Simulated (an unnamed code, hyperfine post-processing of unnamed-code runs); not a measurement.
# A contact shift by hand: 39K in K3NiO2

A spin-polarised calculation (DFT, PBEsol+U, plane-wave PAW, default files (PAW set soft_2), collinear spin, scalar-relativistic; the unnamed code) with all Ni moments parallel (S = 0.5 each) puts a spin density ρ↑ − ρ↓ of -0.1375 e/Å³, counted along the moments, at one K nucleus (2 Ni through links of 180° (2)). Take g = 2, spin-only moments and Θ = 0 K (a pure Curie law); γ/2π of 39K is 1.9893 MHz/T.

**Task.** Find the contact field, the hyperfine constant and the contact shift at 340 K and 400 K, supposing that the crystal is a paramagnet with these local moments at both.

1. A spin density ρ_s carries a moment density μB ρ_s, and the contact field is B_c = (2μ₀/3) μB ρ_s. For 1 e/Å³ that is 7.769 T, so B_c = -1.068 T.

2. With H = A S·I summed over the ions, A = γB_c/(2πS) = 1.9893 × −1.068 / 0.5 = -4.25 MHz.

3. In a field B0 the paramagnet reaches only a fraction of saturation, M/M_sat = g μB (S + 1) B0 / [3 k_B (T − Θ)]. At 340 K this is 1.9756e-03 per tesla, or 1.86 % at 9.4 T.

4. The shift is that fraction of B_c over B0, so B0 drops out: δ = -1.068 × 1.9756e-03 × 10⁶ = -2110 ppm at 340 K.

5. At 400 K it scales by (340 − Θ)/(400 − Θ) = 0.850, to -1790 ppm.

6. The sign says that the spin at the nucleus is opposite to the Ni moments, as where spin polarisation outweighs delocalisation. Over this level and the 2 others of the session's ladder with the same moment and an open gap (any hybrids aside), the field runs from -1.19 to -1.07 T. Orbital and pseudocontact parts are not included.

Cost of the run (unnamed code, SCF and fields at the nuclei, PBEsol+U, spin-polarised, K3NiO2, 12 atoms, k-mesh 4×4×3, cutoff 420 eV): 16 s of wall time on 4 threads of Arm Neoverse V2, shared host.

[Hosts, paths, dates, database ids (printed as entryN), source tags and the programs' standing remarks are cut or masked in the printed files.]
